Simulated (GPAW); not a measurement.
# Near-edge structure at the C K edge of C on a N site in YN, part 2 of 3

Aim: near-edge spectra at the defect, next to it and farther off in C on a N site in YN.

GPAW 26.7.0; X-ray absorption from dipole matrix elements to empty bands, plane-wave PAW PBE.

So far. Step 3 (The field without a hole): The mesh shows no gap, so the system is treated as a metal and the core electron is put at the Fermi level (neutral cell).

## 5. Spectrum with XCH, C atom 9

The holes are 6.9 Å apart. In GPAW the data set carries the hole's charge, so charge=0 means a charged cell and charge=-1 a neutral one. The excited electron is kept in the cell, where it fills the lowest empty states and screens the hole. After the field has converged, empty bands are computed with the density fixed and the dipole matrix elements are summed.

The absorber has 6 Y at 2.45 Å (octahedral; the defect atom itself).

Contents of xas.py:

```python
import numpy as np
from ase import Atoms
from ase.parallel import parprint, paropen
from gpaw import GPAW, PW, FermiDirac, Mixer, MixerDif, setup_paths
from gpaw.test import gen
setup_paths.insert(0, '.')
gen('C', name='fch1s', xcname='PBE', corehole=(1, 0, 1), write_xml=True)
from gpaw.mpi import world
world.barrier()

atoms = Atoms('Y8CN7',
    cell=[[0, 4.877, 4.877],
     [4.877, 0, 4.877],
     [4.877, 4.877, 0]],
    scaled_positions=[[0, 0, 0],
     [0.9987173, 0.9987173, 0.5012827],
     [0.9987173, 0.5012827, 0.9987173],
     [0.5012827, 0.9987173, 0.9987173],
     [0.9987173, 0.5012827, 0.5012827],
     [0.5012827, 0.9987173, 0.5012827],
     [0.5012827, 0.5012827, 0.9987173],
     [0.5, 0.5, 0.5],
     [0.25, 0.25, 0.25],
     [0.2500067, 0.2500067, 0.7499933],
     [0.2500067, 0.7499933, 0.2500067],
     [0.7499933, 0.2500067, 0.2500067],
     [0.2500067, 0.7499933, 0.7499933],
     [0.7499933, 0.2500067, 0.7499933],
     [0.7499933, 0.7499933, 0.2500067],
     [0.75, 0.75, 0.75]],
    magmoms=[0.0, 0.0, 0.0, 0.0, 0.0, 0.0, 0.0, 0.0, 0.5, 0.0, 0.0, 0.0, 0.0, 0.0, 0.0, 0.0],
    pbc=True)
atoms.calc = calc = GPAW(legacy_gpaw=True, mode=PW(450, force_complex_dtype=True), xc='PBE', setups={8: 'fch1s'},
    kpts={'size': (3, 3, 3), 'gamma': True}, occupations=FermiDirac(0.1),
    charge=-1, mixer=MixerDif(0.05, 8, 50), maxiter=150,
    convergence={'density': 0.0001, 'eigenstates': 1e-6}, txt='scf.txt')
energy = atoms.get_potential_energy() + calc.get_reference_energy()
ef = calc.get_fermi_level()
out = dict(energy=energy, fermi=ef, forces=atoms.get_forces().tolist(), magmoms=atoms.get_magnetic_moments().tolist())
parprint(f'all-electron energy {energy:.4f} eV, Fermi level {ef:.4f} eV')
ev = np.array([[calc.get_eigenvalues(k, s) for k in range(len(calc.get_ibz_k_points()))] for s in range(calc.get_number_of_spins())])
out['homo'], out['lumo'], out['counts'] = ev[ev < ef].max(), ev[ev > ef].min(), sorted(set((ev < ef).sum((0, 2)).tolist()))
out['filled'] = (ev[:, 0] < ef).sum(1).tolist()

from ase.units import Ha
from gpaw.xas import dipole_matrix_elements
nb = int(calc.get_number_of_electrons() / 2) + 150
top, nb = nb, nb + 8 + nb // 12
nscf = calc.fixed_density(kpts={'size': (3, 3, 3), 'gamma': True}, nbands=nb,
    convergence={'bands': top, 'eigenstates': 5e-3}, maxiter=60, txt='nscf.txt')
cell = atoms.cell.array
ops = [cell.T @ U.T @ np.linalg.inv(cell.T) for U in nscf.wfs.kd.symmetry.op_scc]
E = np.arange(-6, 28, 0.1)
fwhm = np.interp(E, [4, 25], [0.9, 3.5])
Y, X, zero, highest = 0, 0, 1e9, 1e9
for spin in range(nscf.get_number_of_spins()):
    wfs = nscf.wfs
    mine = wfs.bd.get_slice()  # this rank's bands
    A = dipole_matrix_elements(wfs.setups[8])
    eps = np.zeros((wfs.kd.nibzkpts, nb))
    d = np.zeros((3, A.shape[1], wfs.kd.nibzkpts, nb), complex)
    for kpt in wfs.kpt_u:
        if kpt.s == spin and 8 in kpt.P_ani:
            eps[kpt.k, mine] = kpt.eps_n * Ha
            d[:, :, kpt.k, mine] = (kpt.weight * wfs.nspins / 2) ** 0.5 * np.inner(A, kpt.P_ani[8])
    world.sum(eps)
    world.sum(d)
    T = np.einsum('amkn,bmkn->abkn', d, d.conj()).real
    T = sum(np.einsum('ai,ijkn,bj->abkn', R, T, R) for R in ops) / len(ops)
    empty = eps > ef
    zero, highest = min(zero, eps[empty].min()), min(highest, eps[:, top - 1].min())
    lines = [(eps, T, empty)] if spin == 0 else lines + [(eps, T, empty)]
for eps, T, empty in lines:
    f = np.einsum('aakn->akn', T).reshape(3, -1)
    x = eps.ravel() - zero
    w = np.interp(x, E, fwhm) / 2.35482
    g = np.exp(-0.5 * ((E[:, None] - x) / w) ** 2) / (w * (2 * np.pi) ** 0.5)
    Y = Y + (f * empty.ravel()) @ g.T
    X = X + (f * ~empty.ravel()) @ g.T
out.update(E=E.round(2).tolist(), xas=Y.tolist(), xes=X.tolist(), zero=zero, valid=highest - zero, nk=len(eps), nb=nb)
for i in range(0, len(E), 10):
    parprint(f'{E[i]:7.2f}', *(f'{v:10.3e}' for v in Y[:, i]))
import json
with paropen('out.json', 'w') as f:
    json.dump(out, f)
```

Started as:

```sh
$ OMP_NUM_THREADS=1 mpirun -n 4 gpaw python xas.py
```

Numbers of over 12 decimals in the logs are rounded to 6 here.

The log of the run:

```text
Input parameters:
  charge: -1
  convergence: {density: 0.0001,
                eigenstates: 1e-06}
  kpts: {gamma: True,
         size: (3, 3, 3)}
  maxiter: 150
  mixer: {backend: pulay,
          beta: 0.05,
          method: difference,
          nmaxold: 8,
          weight: 50}
  mode: {ecut: 450.000000,
         force_complex_dtype: True,
         name: pw}
  occupations: {fixmagmom: False,
                name: fermi-dirac,
                width: 0.1}
  setups: {8: fch1s}
  xc: PBE

Initialize ...

[... PAW data sets ...]

Reference energy: -747826.378225  # eV

Spin-polarized calculation.
Initial magnetic moment: 0.500000

[... convergence settings ...]
Symmetries present (total): 24
  [... symmetry matrices ...]

27 k-points: 3 x 3 x 3 Monkhorst-Pack grid
4 k-points in the irreducible part of the Brillouin zone
       k-points in crystal coordinates                weights
   0:     0.00000000    0.00000000    0.00000000          1/27
   1:     0.33333333    0.33333333   -0.33333333         12/27
   2:     0.33333333    0.33333333    0.00000000          6/27
   3:     0.33333333    0.33333333    0.33333333          8/27

Wave functions: Plane wave expansion
  Cutoff energy: 450.000 eV
  Number of coefficients (min, max): 5000, 5032
  Pulay-stress correction: 0.000000 eV/Ang^3 (de/decut=0.000000)
  Using FFTW library
  Wavefunction extrapolation:
    Improved wavefunction reuse through dual PAW basis

Occupation numbers: Fermi-Dirac:
  width: 0.1000  # eV

Eigensolver
   Davidson(niter=2)

Densities:
  Coarse grid: 35*35*35 grid
  Fine grid: 70*70*70 grid
  Total Charge: 0.000000

Density mixing:
  Method: difference
  Backend: pulay
  Linear mixing parameter: 0.05
  old densities: 8
  Width of damping distribution: 1.1
  Damping of long wavelength oscillations: 50

[... Hamiltonian set-up ...]
Number of atoms: 16
Number of atomic orbitals: 136
Number of bands in calculation: 82
Number of valence electrons: 128
Bands to converge: occupied

... initialized

Initializing position-dependent things.

Density initialized from atomic densities
Creating initial wave functions:
  82 bands from LCAO basis set

                             Y

                               Y
                       Y     N     Y
                      N     Y

                       N     Y
                N     Y     N

                     N

                      N
               C

       Y

Atomic positions and initial magnetic moments

Positions:
   0 Y      0.000000    0.000000    0.000000    ( 0.0000,  0.0000,  0.0000)
   1 Y      7.315500    7.315500    9.741489    ( 0.0000,  0.0000,  0.0000)
   2 Y      7.315500    9.741489    7.315500    ( 0.0000,  0.0000,  0.0000)
   3 Y      9.741489    7.315500    7.315500    ( 0.0000,  0.0000,  0.0000)
   4 Y      4.889511    7.315500    7.315500    ( 0.0000,  0.0000,  0.0000)
   5 Y      7.315500    4.889511    7.315500    ( 0.0000,  0.0000,  0.0000)
   6 Y      7.315500    7.315500    4.889511    ( 0.0000,  0.0000,  0.0000)
[...]
13 N      4.877000    7.315435    4.877000    ( 0.0000,  0.0000,  0.0000)
  14 N      4.877000    4.877000    7.315435    ( 0.0000,  0.0000,  0.0000)
  15 N      7.315500    7.315500    7.315500    ( 0.0000,  0.0000,  0.0000)

Unit cell:
           periodic     x           y           z      points  spacing
  1. axis:    yes    0.000000    4.877000    4.877000    35     0.1609
  2. axis:    yes    4.877000    0.000000    4.877000    35     0.1609
  3. axis:    yes    4.877000    4.877000    0.000000    35     0.1609

  Lengths:   6.897120   6.897120   6.897120
  Angles:   60.000000  60.000000  60.000000

Effective grid spacing dv^(1/3) = 0.1756

iter:   1  -171.813587                   +0.5089
iter:   2  -164.842256   -0.94  -0.86    +0.1527
iter:   3  -147.440925   +0.02  -0.92    -0.0336
iter:   4  -147.521956   -1.07  -1.29    -0.0139
[...]
iter:  20  -147.189753c  -5.59  -3.74    -0.0187
iter:  21  -147.189833c  -5.57  -3.67    -0.0194
iter:  22  -147.189837c  -6.08c -4.02c   -0.0198

Converged after 22 iterations.

Dipole moment: (1.396846, 1.396846, 1.396846) |e|*Ang

Total magnetic moment: (0.000000, 0.000000, -0.019797)
Local magnetic moments:
   0 Y  ( 0.000000,  0.000000,  0.000603)
   1 Y  ( 0.000000,  0.000000,  0.017461)
   2 Y  ( 0.000000,  0.000000,  0.017461)
   3 Y  ( 0.000000,  0.000000,  0.017461)
   4 Y  ( 0.000000,  0.000000,  0.017461)
   5 Y  ( 0.000000,  0.000000,  0.017461)
   6 Y  ( 0.000000,  0.000000,  0.017461)
   7 Y  ( 0.000000,  0.000000,  0.000602)
   8 C  ( 0.000000,  0.000000, -0.206203)
   9 N  ( 0.000000,  0.000000, -0.001210)
  10 N  ( 0.000000,  0.000000, -0.001210)
  11 N  ( 0.000000,  0.000000, -0.001210)
  12 N  ( 0.000000,  0.000000, -0.001210)
  13 N  ( 0.000000,  0.000000, -0.001210)
  14 N  ( 0.000000,  0.000000, -0.001210)
  15 N  ( 0.000000,  0.000000, -0.003854)

Energy contributions relative to reference atoms: (reference = -747826.378225)

Kinetic:       +101.464216
Potential:     -100.025781
External:        +0.000000
XC:            -145.948012
Entropy (-ST):   -0.035396
Local:           -2.662562
SIC:             +0.000000
--------------------------
Free energy:   -147.207535
Extrapolated:  -147.189837

Spin contamination: 0.544718 electrons
Showing only first 2 kpts
                      Up                     Down
 Kpt  Band  Eigenvalues  Occupancy  Eigenvalues  Occupancy
  0    62      8.62322    0.60001      8.51744    0.81205
  0    63      8.62322    0.60001      8.51744    0.81205
  0    64      8.71063    0.38497      8.74632    0.30461
  0    65      8.71064    0.38493      8.74634    0.30457

  1    62      7.56352    0.99998      7.50985    0.99999
  1    63      7.60448    0.99997      7.53760    0.99999
  1    64     10.88567    0.00000     10.89543    0.00000
  1    65     10.89165    0.00000     10.89561    0.00000

Fermi level: 8.66378

Gap: 0.087 eV
Transition (v -> c):
  (s=0, k=0, n=63, [0.00, 0.00, 0.00]) -> (s=0, k=0, n=64, [0.00, 0.00, 0.00])
No difference between direct/indirect transitions

Forces in eV/Ang:
  0 Y    -0.00000    0.00000   -0.00000
  1 Y     0.00000    0.00000    0.37225
  2 Y     0.00000    0.37225    0.00000
  3 Y     0.37225    0.00000   -0.00000
  4 Y    -0.37225   -0.00000   -0.00000
  5 Y    -0.00000   -0.37225   -0.00000
  6 Y     0.00000    0.00000   -0.37225
[...]
13 N     0.00000   -0.00049   -0.00000
 14 N    -0.00000    0.00000   -0.00049
 15 N    -0.00000    0.00000   -0.00000
Scalar-relativistic atomic PBE calculation for C (Carbon, Z=6)
Core hole in 1s state (1s occupation: 1.0)
300 radial gridpoints.
|------------------------------------------------|
|------------------------------------------------|
[... the atom generator's iteration count ...]

Energy contributions:
-------------------------
Kinetic:      +26.485384
XC:            -3.485579
Potential:    -49.578981
-------------------------
Total:        -26.579177

state      eigenvalue         ekin         rmax
-----------------------------------------------
1s^1.0 :   -12.360196    17.354082        0.168
2s^2.0 :    -1.099219     2.380344        1.061
2p^2.0 :    -0.784094     2.185307        0.924
-----------------------------------------------
(units: Bohr and Hartree)

Generating PAW setup
Kinetic energy of the core from tauc = 17.362309
Cutoffs:
rc(s)=1.200
rc(p)=1.200
rc(d)=1.200
rc(vbar)=1.080
rc(comp)=1.200
rc(nct)=1.200

Kinetic energy of the core states: 17.354082
Charge: 1.0
Core electrons: 1.0
Valence electrons: 4.0
Pseudo-core charge: 0.009353
Shape function alpha=6.944
Pseudo-electron charge 3.959458
state    eigenvalue         norm
--------------------------------
2s(2) :    -1.099219     1.082315
*s    :    -0.099219
2p(2) :    -0.784094     0.892738
*p    :     0.215906
*d    :     0.000000
--------------------------------

Diagonalizing with gridspacing h=0.050

state   all-electron     PAW
-------------------------------
2s:      -1.099219    -1.100079
2p:      -0.784094    -0.785584
*d:                   -0.070724
*f:                   -0.014625
-------------------------------
all-electron energy -747973.5681 eV, Fermi level 8.6638 eV
  -6.00  1.389e-66  1.389e-66  1.389e-66
  -5.00  3.139e-50  3.139e-50  3.139e-50
  -4.00  7.559e-37  7.559e-37  7.559e-37
  -3.00  1.939e-26  1.939e-26  1.939e-26
  -2.00  5.314e-19  5.314e-19  5.314e-19
  -1.00  3.898e-13  3.898e-13  3.898e-13
  -0.00  1.545e-07  1.545e-07  1.545e-07
[...]
25.00  6.209e-04  6.209e-04  6.209e-04
  26.00  6.287e-04  6.287e-04  6.287e-04
  27.00  5.002e-04  5.002e-04  5.002e-04
```

Run time: 60 s. Hardware: 4 MPI ranks of AMD EPYC 9R45, shared host; peak memory 0.75 GiB; 4 min of CPU time.

The C K spectrum, C atom 9, excited-electron core hole (neutral cell) (energy from the lowest empty level; intensity scaled to a mean of 1 over the first 20 eV):

```
E (eV)  intensity
  -2.0       0.00
  -1.0       0.00
   0.0       0.00
   1.0       0.17
   2.0       0.53
   3.0       0.56
   4.0       1.29
   5.0       1.01
   6.0       2.22
   7.0       1.59
   8.0       1.19
   9.0       1.69
  10.0       2.18
  11.0       1.45
  12.0       1.28
  13.0       1.34
  14.0       0.88
  15.0       0.66
  16.0       0.62
  17.0       0.44
  18.0       0.26
  19.0       0.29
  20.0       0.41
  21.0       0.51
  22.0       0.67
  23.0       0.93
  24.0       1.25
  25.0       1.53
  26.0       1.55
  27.0       1.23
```

Main maxima below 24 eV (height): 2.4 eV (0.71), 4.1 eV (1.33), 5.9 eV (2.25), 9.9 eV (2.19) and 12.6 eV (1.40). A K edge sees empty p states; the first features are C p mixed into the empty d states of the Y neighbours, and the broad ones above probably into the cations' higher empty bands.

The total-energy difference is 279.29 eV. The functional leaves an error of a few eV in such absolute values.

## 6. Cell without a hole, the energy reference

The absorbing element, whose data set is made anew, changes for the next run, so it gets a reference energy of its own.

Contents of scf.py:

```python
import numpy as np
from ase import Atoms
from ase.parallel import parprint, paropen
from gpaw import GPAW, PW, FermiDirac, Mixer, MixerDif, setup_paths
from gpaw.test import gen
setup_paths.insert(0, '.')
gen('N', name='nch1s', xcname='PBE', corehole=(1, 0, 0), write_xml=True)
from gpaw.mpi import world
world.barrier()

atoms = Atoms('Y8CN7',
    cell=[[0, 4.877, 4.877],
     [4.877, 0, 4.877],
     [4.877, 4.877, 0]],
    scaled_positions=[[0, 0, 0],
     [0.9987173, 0.9987173, 0.5012827],
     [0.9987173, 0.5012827, 0.9987173],
     [0.5012827, 0.9987173, 0.9987173],
     [0.9987173, 0.5012827, 0.5012827],
     [0.5012827, 0.9987173, 0.5012827],
     [0.5012827, 0.5012827, 0.9987173],
     [0.5, 0.5, 0.5],
     [0.25, 0.25, 0.25],
     [0.2500067, 0.2500067, 0.7499933],
     [0.2500067, 0.7499933, 0.2500067],
     [0.7499933, 0.2500067, 0.2500067],
     [0.2500067, 0.7499933, 0.7499933],
     [0.7499933, 0.2500067, 0.7499933],
     [0.7499933, 0.7499933, 0.2500067],
     [0.75, 0.75, 0.75]],
    magmoms=[0.0, 0.0, 0.0, 0.0, 0.0, 0.0, 0.0, 0.0, 0.5, 0.0, 0.0, 0.0, 0.0, 0.0, 0.0, 0.0],
    pbc=True)
atoms.calc = calc = GPAW(legacy_gpaw=True, mode=PW(450, force_complex_dtype=True), xc='PBE', setups={9: 'nch1s'},
    kpts={'size': (3, 3, 3), 'gamma': True}, occupations=FermiDirac(0.1),
    charge=0, mixer=MixerDif(0.05, 8, 50), maxiter=150,
    convergence={'density': 0.0001, 'eigenstates': 1e-6}, txt='scf.txt')
energy = atoms.get_potential_energy() + calc.get_reference_energy()
ef = calc.get_fermi_level()
out = dict(energy=energy, fermi=ef, forces=atoms.get_forces().tolist(), magmoms=atoms.get_magnetic_moments().tolist())
parprint(f'all-electron energy {energy:.4f} eV, Fermi level {ef:.4f} eV')
ev = np.array([[calc.get_eigenvalues(k, s) for k in range(len(calc.get_ibz_k_points()))] for s in range(calc.get_number_of_spins())])
out['homo'], out['lumo'], out['counts'] = ev[ev < ef].max(), ev[ev > ef].min(), sorted(set((ev < ef).sum((0, 2)).tolist()))
out['filled'] = (ev[:, 0] < ef).sum(1).tolist()
import json
with paropen('out.json', 'w') as f:
    json.dump(out, f)
```

Started as:

```sh
$ OMP_NUM_THREADS=1 mpirun -n 4 gpaw python scf.py
```

The log of the run:

```text
Input parameters:
  convergence: {density: 0.0001,
                eigenstates: 1e-06}
  kpts: {gamma: True,
         size: (3, 3, 3)}
  maxiter: 150
  mixer: {backend: pulay,
          beta: 0.05,
          method: difference,
          nmaxold: 8,
          weight: 50}
  mode: {ecut: 450.000000,
         force_complex_dtype: True,
         name: pw}
  occupations: {fixmagmom: False,
                name: fermi-dirac,
[...]
2s(2) :    -0.682897     1.073459
*s    :     0.317103
2p(3) :    -0.260504     0.953429
*p    :     0.739496
*d    :     0.000000
--------------------------------

Diagonalizing with gridspacing h=0.050

state   all-electron     PAW
-------------------------------
2s:      -0.682897    -0.683965
2p:      -0.260504    -0.262602
*d:                    0.047814
*f:                    0.075943
-------------------------------
all-electron energy -748252.8618 eV, Fermi level 8.4982 eV
[key lines of the parts left out:]
Converged after 20 iterations.
Dipole moment: (1.403929, 1.403929, 1.403932) |e|*Ang
Free energy:   -122.175800
Fermi level: 8.49817
```

Wall time 45 s (4 MPI ranks); peak memory 0.56 GiB; 3 min of CPU time.

Reference energy: -748252.862 eV with the cores included.

(Continued in part 3 of 3.)

[Banner, clock and machine lines of the logs are left out without a mark of their own.]

[Logs are printed without paths, hosts, clocks, repeated set-up lines and the standing remarks that a program may print on its own settings, such as how far it seeks lower states.]

[Hosts, paths, dates, database ids (printed as entryN), source tags and the programs' standing remarks are cut or masked in the printed files.]

[Lists of maxima count a maximum above −3 eV only where it reaches 4 % of the highest in the window and stands out from its surroundings by 2 % of it (1.5 % where it reaches 55 %); shoulders and weaker maxima are passed over, and of the rest the first, up to two pre-edge ones and the few strongest are named.]
